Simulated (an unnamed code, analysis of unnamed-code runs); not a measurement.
# C_N (−1) in a 96-atom cell of AlN (P6_3mc), part 2 of 2

Aim: the structure, spin and electronic states of C_N in AlN (P6_3mc) with charge −1. The model is a cell of 96 host atoms with 1 N taken out and 1 C put in.

unnamed code; plane-wave PAW DFT, LDA; relaxation and single points of a defect supercell at fixed charge in a uniform background.

So far: Starting point; Geometry, LDA.

## (3) Single point

Level of this step: plane-wave PAW DFT, LDA; single point of a charged defect supercell on the structure relaxed with LDA (unnamed code).

This run also reports how far each state near the gap is spread.

Contents of qm1.point/input.yaml:

```yaml
crystal:
  checkpoint: "../qm1.relax_smeared.run"
  host: checkpoint
total_charge: -1
basis:
  ecutwfc: 420
  xc_grid: 2
hamiltonian:
  xc: lda
kpoints:
  mp_grid: { grid: [1, 1, 1] }
scf:
  occupations: { method: fermi_dirac, width: 0.01 }
  max_iter: 60
output:
  forces: true
  eigenvalues: true
  charged_corrections:
    epsilon: [4.5, 4.5, 4.73]
    static_epsilon: [8.21, 8.21, 9.77]
    defect_position: [0.5, 0.666667, 0.4395]
  eigenstates: { localisation: true }
  populations: true
  band_densities: [{ bands: [v1, v1] }, { bands: [c1, c1] }]
  write_density: true
  write_potential: true
  volumetric_format: npy
  elf: true
checkpoint:
  write: "../qm1.point.run"
  compress: false
  write_wavefunctions: false
  write_every: 100000
```

Run with:

```bash
dft run input.yaml --threads 4 --pin off --max-ram 7536MiB --backend cpu --events-out ev --progress --plain --runs-dir out
```

Numbers of over 12 decimals in the logs are rounded to 6 here.

Output:

```text
[...]
Warning: at least one further symmetry operation maps every atom of the structure, as the run holds it, onto an atom to within 3.07e-5 (fractional), and is not used: no operation is sought that the atoms, as the run holds them, miss by more than 2.00e-5, [...]
crystal.checkpoint: the structure is that of <dir>, a `relax` run, at its step 5: its result, under lda at a charge of -1 e; 96 atoms read, 0 with a starting moment; no density is read with it (checkpoint.read); crystal.structure_sha256 for this input is
[...]
Crystal: 96 atoms, lattice volume = 980.230 Å³
Basis set: ecut = 420 eV, 19239 PW (Γ), exchange–correlation on 144×144×144 points (8 copies of the dense FFT grid, shifted against one another)
Bands: 288, of which v1, the nominal top of the filled ones, is band 192 counted from 1 (191 counted from 0)
Symmetry: 1 space group operations
[...]
k-points: 1
[...]
SCF iter   1: F=—  HF=-42569.288413 eV  |F-HF|=—  |Δ(HF+E_count)|=         —  Δρ=1.19e-2  dr2=1.63e0  ethr=1.77e-3  ⟨swp⟩=6.0  Hψ=1324  notcnv=0  defer=29
[...]
SCF iter   8: F=-42568.777722 eV  HF=-42568.777722 eV  |F-HF|=8.72e-9  |Δ(HF+E_count)|=   6.75e-8  Δρ=1.34e-6  dr2=2.20e-8  ethr=2.60e-11  ⟨swp⟩=28.0  Hψ=2369  notcnv=0
SCF 1 converged in 8 iterations: F = -42568.777722 eV  dr2 = 2.20e-8
[...]
SCF converged after 8 iterations
Free energy (F): -42568.777722 eV
[...]
Internal energy: -42568.777722 eV  (E = F + TS)
E sigma→0 (E₀):  -42568.777722 eV
Fermi energy:    9.705075 eV
[...]
--- Forces (eV/Å), atoms counted from 1 ---
  atom   1  Al     0.00046199     0.00024428    -0.00128974
  atom   2  Al     0.00058860     0.00004505    -0.00100080
  [... 27 atoms left out ...]
  atom  30  Al     0.00045170    -0.00719509     0.00440534
  [... 2 atoms left out ...]
  atom  33  N     -0.00007630    -0.00056225    -0.00096151
  [... 39 atoms left out ...]
  atom  73  Al     0.00009424     0.00074180    -0.00624994
  [... 2 atoms left out ...]
  atom  76  Al    -0.00555837     0.00244272     0.00406885
  atom  77  Al     0.00552362     0.00438940     0.00454853
  [... 1 atom left out ...]
  atom  79  N     -0.00191184     0.00139247    -0.00082341
  atom  80  N      0.00086482     0.00053470    -0.00058485
  [... 1 atom left out ...]
  atom  82  C     -0.00045220     0.00062032     0.00035909
  [... 2 atoms left out ...]
  atom  85  Al    -0.00001528     0.00052644    -0.00336590
  [... 6 atoms left out ...]
  atom  92  N      0.00107391    -0.00027974     0.00105202
  [... 4 atoms left out ...]
  max |Σ_I F_I| component: 1.90e-5 eV/Å
[...]
F Makov-Payne    = n/a  (the rows are of the electrons' constant alone; dft place-levels tells what screens the charge)
[...]
--- Band table (eV) ---
[...]
--- Löwdin populations: 96 sites ---
  site symbol       q [e]
     0     Al      1.9274
     1     Al      1.9259
  [... 27 atoms left out ...]
    29     Al      1.9832
  [... 2 atoms left out ...]
    32      N      6.0169
  [... 39 atoms left out ...]
    72     Al      1.9868
  [... 2 atoms left out ...]
    75     Al      1.9832
    76     Al      1.9832
  [... 1 atom left out ...]
    78      N      6.0169
    79      N      6.0169
  [... 1 atom left out ...]
    81      C      5.2676
  [... 2 atoms left out ...]
    84     Al      1.9212
  [... 6 atoms left out ...]
    91      N      6.0221
  [... 4 atoms left out ...]
  spilling = 0.008115 (of n_electrons = 384.000000)
--- Band densities, each state counted as filled ---
  window                                       electrons  max residual (eV)  cut levels
  bands: [v1, v1]                               2.000000            9.3e-10           0
  bands: [c1, c1]                               2.000000             8.6e-5           0
```

It took 3.7 s on 4 threads of AMD EPYC 9R45, shared host; peak memory 1.1 GiB.

From eigenstates.tsv, first k-point; energies on the run's zero. The participation number counts the atoms that a state is spread over, of 96; bands count from 0.

| spin | band | energy (eV) | occupation | participation | largest share on | share |
| --- | --- | --- | --- | --- | --- | --- |
| both | 186 | 6.782 | 2.00 | 55.3 | N33 | 0.03 |
| both | 187 | 6.782 | 2.00 | 55.3 | N57 | 0.03 |
| both | 188 | 6.984 | 2.00 | 55.8 | C82 | 0.03 |
| both | 189 | 7.768 | 2.00 | 4.6 | C82 | 0.44 |
| both | 190 | 7.769 | 2.00 | 4.6 | C82 | 0.44 |
| both | 191 | 7.849 | 2.00 | 5.2 | C82 | 0.41 |
| both | 192 | 11.561 | 0.00 | 93.2 | N23 | 0.01 |
| both | 193 | 12.003 | 0.00 | 89.8 | Al41 | 0.01 |
| both | 194 | 12.003 | 0.00 | 89.8 | Al66 | 0.01 |
| both | 195 | 12.348 | 0.00 | 81.5 | Al14 | 0.02 |
| both | 196 | 12.348 | 0.00 | 81.5 | Al14 | 0.02 |

Under LDA at the zone centre alone, the highest filled state is spread over 5 of 96 atoms, and the lowest empty one, 3.71 eV above it, is spread over 93 of 96 atoms.

Löwdin populations of the atoms near the centre, and their excess over far atoms of the same element, which can also hold differences between inequivalent host sites (the log counts sites from 0):

| atom | distance from the centre (Å) | electrons | excess |
| --- | --- | --- | --- |
| C82 | 0.03 | 5.268 | - |
| Al73 | 1.87 | 1.987 | 0.060 |
| Al77 | 1.88 | 1.983 | 0.056 |
| Al30 | 1.88 | 1.983 | 0.056 |
| Al76 | 1.89 | 1.983 | 0.056 |
| Al85 | 2.98 | 1.921 | -0.006 |
| N80 | 3.09 | 6.017 | -0.003 |
| N33 | 3.09 | 6.017 | -0.003 |

Smooth density of the highest filled band in the ac plane at fractional y = 0.667, through the centre, with atoms of Al and N and C within 0.45 Å of it.

Ten steps, logarithmic in the rise over the least value, from '0' (0.00 Å⁻³) to '9' (0.66 Å⁻³), each cell a mean:
```
000000000000000100000000000000
000000000000000100000000000000
000000000000001100000000000000
000000000000000000000000000000
000000000000000000012211000000
000000000000000000014431000000
000001000000000000125531000000
000000000000000001366210000000
000000000000001110255300000000
000000000000234432023200000000
000000000002356664201100000000
000000000012468976300000000000
000000000001358974200000000000
000000000000148962100000000000
000000000001469985310000000000
000000000002468875300000000000
000000000001345553100000000000
000000000000111111133200000000
000001000000000101365200000000
000001000000000001245410000000
000001000000000000025421000000
000000000000000000023321000000
000000000000000000001110000000
000000000000000000000000000000
```
Columns run along a (10.7 Å), rows up along c (9.9 Å). Atoms in or near the plane, at fractional coordinates: Al at (0.00, 0.25), Al at (0.17, 0.50), N at (0.17, 0.19), N at (0.00, 0.44), Al at (0.00, 0.75), Al at (0.17, 0.00), N at (0.17, 0.69), N at (0.00, 0.94), Al at (0.50, 0.25), Al at (0.67, 0.50), N at (0.67, 0.19), C at (0.50, 0.44), Al at (0.50, 0.74), Al at (0.67, 0.00) and more.

Smooth density of the lowest empty band in the ac plane at fractional y = 0.667, through the centre, with atoms of Al and N and C within 0.45 Å of it.

Ten steps, logarithmic in the rise over the least value, from '_' (0.01 × 1e-2 Å⁻³) to '@' (2.70 × 1e-2 Å⁻³), each cell a mean:
```
@@%%==__::::--====++++==::++@@@@##==..::::--======++==..++%%
@@%%==..--==--======++==..**@@@@%%==..==============--..**@@
##++::::==========++++==::==####**::--==++============::--**
::..::--========++++++++==::::::..::--====--====++++++==::..
::------::..::==++******++==--::--==--......::==++++++++==::
::::::::++++--::==++**++++==--::----..++**++..::==++++====::
::::..**%%@@##----++++++++==--::::..==%%@@%%==..========----
==--..**@@@@##--::========------::..++##@@%%==..============
++==::==####++..--======----------..::++**==::--++++++++++++
====--::..::..--==++====--::::::....____..::==++******++++==
..::------::--++++++==--::____________....==++********++==::
++--..::--::--==++====::__::====--..__....--++******++==..==
@@##--..------====----....++******==____..--==++++++==::++%%
@@##--::==++++====--::__..++******==____::--====++++==..**@@
##++..--++++++++====--..__--++**++::__::--====++++++++::--**
....--======++++++====--..__::::..__..::--==++++******++--..
::------::::::==++++++==--..____________..--++**********++--
::::::::++**==::==++++====--......__..====::--++********++--
::::..**%%@@##--::========----::::..==##%%##----++++++++==--
==--..**@@@@##--::==========++++==..++%%@@%%==::==++========
++==::--**##++..--==++++++++++++++----##%%##--::============
====--::......--++++++++++++++++++==::::--::..==++++++======
..::----::::--++++******++==::::--====::..::==++++++++==--..
++--..::::::--++++****++==..==++--..::::::--==++++++++--..==
```
Columns run along a (10.7 Å), rows up along c (9.9 Å). Atoms in or near the plane, at fractional coordinates: Al at (0.00, 0.25), Al at (0.17, 0.50), N at (0.17, 0.19), N at (0.00, 0.44), Al at (0.00, 0.75), Al at (0.17, 0.00), N at (0.17, 0.69), N at (0.00, 0.94), Al at (0.50, 0.25), Al at (0.67, 0.50), N at (0.67, 0.19), C at (0.50, 0.44), Al at (0.50, 0.74), Al at (0.67, 0.00) and more.

Valence density in the ac plane at fractional y = 0.667, through the centre, with atoms of Al and N and C within 0.45 Å of it. It is the smooth field of the valence electrons, not physical close to the nuclei.

Values in e/Å³, 13 rows by 16 columns, each cell a mean:
```
3.0 0.8 0.1 0.1 0.1 0.1 0.3 2.2 2.9 0.8 0.1 0.1 0.1 0.1 0.3 2.3
1.4 0.4 0.1 0.1 0.1 0.1 0.2 1.2 1.6 0.4 0.1 0.1 0.1 0.1 0.2 1.1
0.2 0.2 0.4 0.3 0.1 0.1 0.1 0.2 0.2 0.2 0.4 0.3 0.1 0.1 0.1 0.2
0.1 0.7 2.5 1.8 0.3 0.1 0.1 0.1 0.1 0.7 2.5 2.0 0.3 0.1 0.1 0.1
0.1 0.6 2.2 1.5 0.2 0.1 0.1 0.1 0.1 0.5 2.0 1.5 0.2 0.1 0.1 0.1
0.2 0.2 0.3 0.3 0.1 0.1 0.1 0.2 0.3 0.2 0.3 0.3 0.1 0.1 0.1 0.2
1.9 0.6 0.1 0.1 0.1 0.1 0.3 1.0 1.3 0.6 0.1 0.1 0.1 0.1 0.3 1.4
2.7 0.7 0.1 0.1 0.1 0.1 0.3 1.2 1.5 0.6 0.2 0.1 0.1 0.1 0.3 2.0
0.6 0.2 0.1 0.1 0.1 0.1 0.1 0.4 0.5 0.3 0.1 0.1 0.1 0.0 0.1 0.4
0.1 0.5 1.2 0.9 0.2 0.1 0.1 0.1 0.1 0.4 1.1 0.8 0.2 0.1 0.1 0.1
0.1 0.8 3.0 2.1 0.3 0.1 0.1 0.1 0.1 0.8 3.1 2.2 0.3 0.1 0.1 0.1
0.1 0.3 0.9 0.7 0.1 0.1 0.1 0.1 0.1 0.3 1.1 0.8 0.2 0.1 0.1 0.1
0.7 0.3 0.1 0.1 0.1 0.1 0.1 0.5 0.6 0.3 0.1 0.1 0.1 0.1 0.2 0.5
```
Columns run along a (10.7 Å), rows up along c (9.9 Å). Atoms in or near the plane, at fractional coordinates: Al at (0.00, 0.25), Al at (0.17, 0.50), N at (0.17, 0.19), N at (0.00, 0.44), Al at (0.00, 0.75), Al at (0.17, 0.00), N at (0.17, 0.69), N at (0.00, 0.94), Al at (0.50, 0.25), Al at (0.67, 0.50), N at (0.67, 0.19), C at (0.50, 0.44), Al at (0.50, 0.74), Al at (0.67, 0.00) and more.

From the caveats of place-levels on the LDA run of this state at the zone centre alone, each cut to its opening words:

- charge −1: it parts from the run at its places by a charge that spreads by about 2.5 Å along one vector (1.7 Å or more is wide), by its potential at epsilon [4.5, 4.5, [...]
- charge −1: its only k-point is the zone centre, where a defect's energies can be off by tenths of an eV or more

## (4) Summary of results

```json
{
 "charge": "−1",
 "total moment": "none, the run has no spin polarisation",
 "energy gained in the first finished relaxation of this state as set up": "3.00 eV, from the randomly displaced start",
 "largest displacement from the ideal sites": "0.08 Å",
 "neighbours of C82": "Al 1.88, Al 1.88, Al 1.88, Al 1.90, Al 2.95, N 3.07, N 3.07, N 3.07, N 3.11, N 3.11, N 3.11, N 3.12, N 3.12, N 3.12 Å",
 "move of C82 off its site": "0.03 Å",
 "highest filled state at the first k-point": "spread over 5 of 96 atoms",
 "lowest empty state at the first k-point": "3.71 eV above it, spread over 93 of 96 atoms"
}
```

In words: At charge −1 the cell relaxes by 3.00 eV from its start (a figure that depends in part on that start) in its first finished relaxation; after the last one (LDA) atoms stand up to 0.08 Å from the ideal sites; at the first k-point the highest filled state is spread over 5 of 96 atoms and the lowest empty one lies 3.71 eV above it. place-levels (LDA) holds charge −1 at 0 μB, and puts (0/−1) at 0.92 eV above the valence top, with a gap of 4.42 eV. The energy fell by 2.996 eV from the randomly displaced start; against the sites as typed, Al85 ends farthest off, by 0.08 Å, once the mean shift is taken out. Against a neutral run at the same places, place-levels reads the difference in charge as wide (2.49 Å where it is widest against the cell, wide from 1.71 Å); the carrier so read can be that of either run. What this leaves open: sampling at the zone centre alone can move energies of charged and open-shell states by tenths of an eV or more in cells of this size; LDA makes the gap too small and tends to spread out bound carriers.

[Logs are printed without paths, hosts, clocks, repeated set-up lines and the standing remarks that a program may print on its own settings, such as how far it seeks lower states.]

[Hosts, paths, dates, database ids (printed as entryN), source tags and the programs' standing remarks are cut or masked in the printed files.]

[A defect's name tells the site on which it was built; relaxed atoms can leave that site.]

[For some hosts the program warned that the k-mesh of the response run may be too coarse for force constants and the static dielectric constant; such warnings are not shown here.]
